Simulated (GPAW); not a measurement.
## Cost against accuracy in the optics of TlBr

Settings are changed, step by step, from a base run on TlBr.

Method: DFT, LDA, plane-wave PAW (GPAW data sets), scalar-relativistic, RPA, optical limit, in GPAW 26.7.0.

### Step 1. The structure

The structure is cubic, space group Pm-3m (No. 221). The conventional cell has a = 3.980 Å, b = 3.980 Å, c = 3.980 Å, α = 90.00°, β = 90.00°, γ = 90.00°. Nearest to Tl lie 8 Br at 3.45 Å. Nearest to Br lie 8 Tl at 3.45 Å. Farther neighbours and most contacts between anions are not listed.

As a file:

```cif
data_structure
_symmetry_space_group_name_H-M 'Pm-3m'
_symmetry_Int_Tables_number 221
_cell_length_a 3.9800
_cell_length_b 3.9800
_cell_length_c 3.9800
_cell_angle_alpha 90.000
_cell_angle_beta 90.000
_cell_angle_gamma 90.000
_cell_volume 63.04
loop_
_atom_site_label
_atom_site_type_symbol
_atom_site_symmetry_multiplicity
_atom_site_Wyckoff_symbol
_atom_site_fract_x
_atom_site_fract_y
_atom_site_fract_z
_atom_site_occupancy
Tl1 Tl 1 a 0.00000 0.00000 0.00000 1
Br1 Br 1 b 0.50000 0.50000 0.50000 1
```

### Step 2. Bands for the response

The response needs many more empty bands than the density does.

This step: DFT, LDA, plane-wave PAW (GPAW data sets), scalar-relativistic, bands at fixed density (GPAW 26.7.0).

Contents of nscf.py:

```python
from ase.dft.bandgap import bandgap
from gpaw import GPAW, FermiDirac

calc = GPAW('gs.gpw').fixed_density(kpts={'size': (8, 8, 8), 'gamma': True}, nbands=48, convergence={'bands': 42},
                                    occupations=FermiDirac(0.001), txt='nscf.txt')
print('gap (eV)', bandgap(calc, output=None)[0])
print('direct gap (eV)', bandgap(calc, direct=True, output=None)[0])
print('top band over the Fermi level (eV)', min(calc.get_eigenvalues(kpt=k)[41] for k in range(len(calc.get_ibz_k_points()))) - calc.get_fermi_level())
calc.write('full.gpw', mode='all')
```

Launch:

```
$ OMP_NUM_THREADS=1 python nscf.py
```

Numbers of over 12 decimals in the logs are rounded to 6 here.

The program printed:

```text
Diagonalizing LCAO Hamiltonian
Converting LCAO to pw mode
convergence criteria:
- Maximum integral of absolute [eigenst]ate change: 4e-08 eV^2 / valence electron
maximum number of iterations: 150

SCF iterations
|iter     |      energy | eigst |  dens |
|iter:   1||             | +3.64 |       |
|iter:   2||             | +2.28 |       |
|iter:   3||             | +1.33 |       |
[...]
|iter:  12||             | -6.29 |       |
|iter:  13||             | -6.95 |       |
|iter:  14||             | -7.45c|       |
SCF steps: 14
  __  _  _
 | _ |_)|_||  |
 |__||  | ||/\| - 26.7.0

Versions:
  Python: 3.12.14
  ASE:    3.29.0
  Numpy:  2.5.5
  Scipy:  1.18.1
  Libxc:  7.0.0

Input parameters:
  mode=PW(ecut=450.000000),
  convergence={'bands': 42},
  gpts=array([20, 20, 20]),
  kpts=MonkhorstPack(size=(8, 8, 8), gamma=True),
  maxiter=150,
  nbands=48,
  occupations=Occupations(name='fermi-dirac', width=0.001, fixmagmom=False),
  parallel={},
  xc=XC(name='LDA')

--- standard output ---
gap (eV) 1.627456
direct gap (eV) 1.627456
top band over the Fermi level (eV) 30.934932
```

Elapsed: 36 s, on 1 thread of Intel Xeon Platinum 8259CL at 2.50GHz (Skylake/Cascade Lake), shared host; peak memory 0.19 GiB.

This step gave:

```
gap on the k-mesh      : 1.627 eV
direct gap on the mesh : 1.627 eV
```

### Step 3. Dielectric function, RPA

Local fields let the induced charge screen the field inside the cell, which as a rule lowers ε, most along directions where the density is uneven.

This step: DFT, LDA, plane-wave PAW (GPAW data sets), scalar-relativistic, RPA, optical limit (GPAW 26.7.0).

Contents of df.py:

```python
from gpaw.response.df import DielectricFunction

df = DielectricFunction('full.gpw', frequencies={'type': 'nonlinear', 'domega0': 0.03, 'omega2': 8},
                        ecut=80,
                        eta=0.1,
                        nbands=42,
                        txt='df.txt')
for direction in ['x']:
    df.get_dielectric_function(xc='RPA', direction=direction, filename=f'df_{direction}.csv')
```

Launch:

```
$ OMP_NUM_THREADS=1 python df.py
```

The program printed:

```text
Using integrator: PointIntegrator
NonLinearFrequencyDescriptor(from 0.000 to 49.845 eV, 465 points)
Nonperiodic BCs:  [False False False]
Using integrator: PointIntegrator
NonLinearFrequencyDescriptor(from 0.000 to 49.845 eV, 465 points)
Nonperiodic BCs:  [False False False]

Calculating chi0 body with:
    Ground state adapter containing:
    Number of spins: 1
    Number of kpoints: 512
    Number of irreducible kpoints: 35
    Number of completely occupied states: 10
    Number of partially occupied states: 10

    Linear response parametrization:
    q_c: [0.0, 0.0, 0.0]
[...]
Calculating chi0 optical extensions with:
    Ground state adapter containing:
    Number of spins: 1
    Number of kpoints: 512
    Number of irreducible kpoints: 35
    Number of completely occupied states: 10
    Number of partially occupied states: 10

    Linear response parametrization:
    Number of frequency points: 465
    Planewave cutoff: 80.0
    Number of bands: 42
    Number of planewaves: 93
    Broadening (eta): 0.1
Integrating chi0 head and wings.

Symmetries of q_c:
    Direct symmetries (Uq -> q): 48
    Indirect symmetries (TUq -> q): 0
In total 48 allowed symmetries.

35 groups of equivalent kpoints. 93.1640625% reduction.

Integral kind: spectral function wings
```

Elapsed: 9.8 s, on 1 thread; peak memory 0.4 GiB.

Numbers from this step:

```
electronic dielectric constant ε∞, mean over x, y and z (by symmetry where fewer were run) : 6.077
main peak of Im epsilon, first axis                                                        : 4.696 eV
centre of weight of the strongest loss peak in the window                                  : 17.30 eV
```

The Im ε, E ∥ x has structure finer than the step of the table below, so its rows give means over 0.5 eV, whole bins alone (the curve runs from 0 to 19.9 eV). Peaks (eV: height): 2.94: 5.52, 4.24: 11.0, 4.70: 12.1, 9.48: 2.51.

Values under the direct gap are tails of Lorentzian lines. Im ε, E ∥ x against photon energy; means over each step:

| photon energy (eV) | Im ε, E ∥ x |
| --- | --- |
| 0.5 | 0.0335 |
| 1.0 | 0.0931 |
| 1.5 | 0.626 |
| 2.0 | 0.476 |
| 2.5 | 1.82 |
| 3.0 | 3.96 |
| 3.5 | 4.12 |
| 4.0 | 7.82 |
| 4.5 | 10.4 |
| 5.0 | 8.25 |
| 5.5 | 6.75 |
| 6.0 | 4.31 |
| 6.5 | 3.71 |
| 7.0 | 3.34 |
| 7.5 | 2.09 |
| 8.0 | 1.17 |
| 8.5 | 2.08 |
| 9.0 | 2.13 |
| 9.5 | 2.18 |
| 10.0 | 1.84 |
| 10.5 | 1.23 |
| 11.0 | 1.05 |
| 11.5 | 1.20 |
| 12.0 | 1.06 |
| 12.5 | 0.930 |
| 13.0 | 1.05 |
| 13.5 | 1.32 |
| 14.0 | 1.10 |
| 14.5 | 1.07 |
| 15.0 | 0.933 |
| 15.5 | 1.09 |
| 16.0 | 1.12 |
| 16.5 | 1.11 |
| 17.0 | 0.525 |
| 17.5 | 0.414 |
| 18.0 | 0.408 |
| 18.5 | 0.459 |
| 19.0 | 0.397 |
| 19.5 | 0.420 |

### Step 4. Dielectric function on the coarser mesh, 6×6×6

A change of the response mesh tests the sum over the zone.

df.py is that of step 3.

Launch:

```
$ OMP_NUM_THREADS=1 python df.py
```

The program printed:

```text
Using integrator: PointIntegrator
NonLinearFrequencyDescriptor(from 0.000 to 49.845 eV, 465 points)
Nonperiodic BCs:  [False False False]
Using integrator: PointIntegrator
NonLinearFrequencyDescriptor(from 0.000 to 49.845 eV, 465 points)
Nonperiodic BCs:  [False False False]

Calculating chi0 body with:
    Ground state adapter containing:
    Number of spins: 1
    Number of kpoints: 216
    Number of irreducible kpoints: 20
    Number of completely occupied states: 10
    Number of partially occupied states: 10

    Linear response parametrization:
    q_c: [0.0, 0.0, 0.0]
[...]
Calculating chi0 optical extensions with:
    Ground state adapter containing:
    Number of spins: 1
    Number of kpoints: 216
    Number of irreducible kpoints: 20
    Number of completely occupied states: 10
    Number of partially occupied states: 10

    Linear response parametrization:
    Number of frequency points: 465
    Planewave cutoff: 80.0
    Number of bands: 42
    Number of planewaves: 93
    Broadening (eta): 0.1
Integrating chi0 head and wings.

Symmetries of q_c:
    Direct symmetries (Uq -> q): 48
    Indirect symmetries (TUq -> q): 0
In total 48 allowed symmetries.

20 groups of equivalent kpoints. 90.740741% reduction.

Integral kind: spectral function wings
```

Elapsed: 8.1 s, on 1 thread; peak memory 0.4 GiB.

This step gave:

```
electronic dielectric constant ε∞, mean over x, y and z (by symmetry where fewer were run) : 6.264
centre of weight of the strongest loss peak in the window                                  : 17.20 eV
```

The sum runs over mesh points 0.26 Å⁻¹ apart with no interpolation, so peaks are partly noise of the mesh and static values carry its error.

The Im ε has structure finer than the step of the table below, so its rows give means over 0.5 eV, whole bins alone (the curve runs from 0 to 19.9 eV). Peaks (eV: height): base run 2.94: 5.52, 4.24: 11.0, 4.70: 12.1, 9.48: 2.51; dielectric function on the coarser mesh, 6×6×6 1.63: 2.84, 2.43: 3.27, 3.34: 9.96, 3.89: 10.6, 4.89: 14.0, 5.56: 7.11, 6.55: 5.52.

The runs together. Table of Im ε by photon energy; means over each step:

| photon energy (eV) | base run | dielectric function on the coarser mesh, 6×6×6 |
| --- | --- | --- |
| 0.5 | 0.0335 | 0.0429 |
| 1.0 | 0.0931 | 0.137 |
| 1.5 | 0.626 | 1.32 |
| 2.0 | 0.476 | 0.715 |
| 2.5 | 1.82 | 1.85 |
| 3.0 | 3.96 | 2.54 |
| 3.5 | 4.12 | 5.95 |
| 4.0 | 7.82 | 7.65 |
| 4.5 | 10.4 | 8.19 |
| 5.0 | 8.25 | 10.9 |
| 5.5 | 6.75 | 6.00 |
| 6.0 | 4.31 | 3.80 |
| 6.5 | 3.71 | 4.63 |
| 7.0 | 3.34 | 2.92 |
| 7.5 | 2.09 | 1.67 |
| 8.0 | 1.17 | 1.50 |
| 8.5 | 2.08 | 2.21 |
| 9.0 | 2.13 | 2.23 |
| 9.5 | 2.18 | 1.81 |
| 10.0 | 1.84 | 1.78 |
| 10.5 | 1.23 | 1.57 |
| 11.0 | 1.05 | 1.08 |
| 11.5 | 1.20 | 0.954 |
| 12.0 | 1.06 | 1.05 |
| 12.5 | 0.930 | 0.993 |
| 13.0 | 1.05 | 1.15 |
| 13.5 | 1.32 | 1.32 |
| 14.0 | 1.10 | 0.982 |
| 14.5 | 1.07 | 1.07 |
| 15.0 | 0.933 | 1.00 |
| 15.5 | 1.09 | 1.08 |
| 16.0 | 1.12 | 1.24 |
| 16.5 | 1.11 | 0.989 |
| 17.0 | 0.525 | 0.462 |
| 17.5 | 0.414 | 0.446 |
| 18.0 | 0.408 | 0.438 |
| 18.5 | 0.459 | 0.468 |
| 19.0 | 0.397 | 0.437 |
| 19.5 | 0.420 | 0.414 |

ε∞ goes from 6.08 to 6.26 and the centre of weight of the strongest loss peak goes from 17.3 to 17.2 eV, at about the same cost with the bands' step included (this step alone took 8.1 s, against 9.8 s).

### Step 5. Summary of results

```
electronic dielectric constant ε∞, mean over x, y and z (by symmetry where fewer were run) (RPA) : 6.08
main peak of Im epsilon, first axis                                                              : 4.70 eV
centre of weight of the strongest loss peak in the window, first axis                            : 17.3 eV
```

ε∞ moves in “dielectric function on the coarser mesh, 6×6×6” (+3 %). On the mesh the gap is 1.63 eV and the least direct gap 1.63 eV. Excitons and phonon-assisted transitions are missing; LDA gaps are as a rule too small, which pulls the onset down and ε∞ up, while the missing spin-orbit coupling works the other way with such heavy atoms. Spin-orbit coupling is left out although heavy atoms are present. The sum runs over mesh points, so small or evenly spaced maxima can still be ripples of the mesh.

[Machine, clock and banner lines and Python warnings are left out of the logs.]

[Logs are printed without paths, hosts, clocks, repeated set-up lines and the standing remarks that a program may print on its own settings, such as how far it seeks lower states.]

[Hosts, paths, dates, database ids (printed as entryN), source tags and the programs' standing remarks are cut or masked in the printed files.]
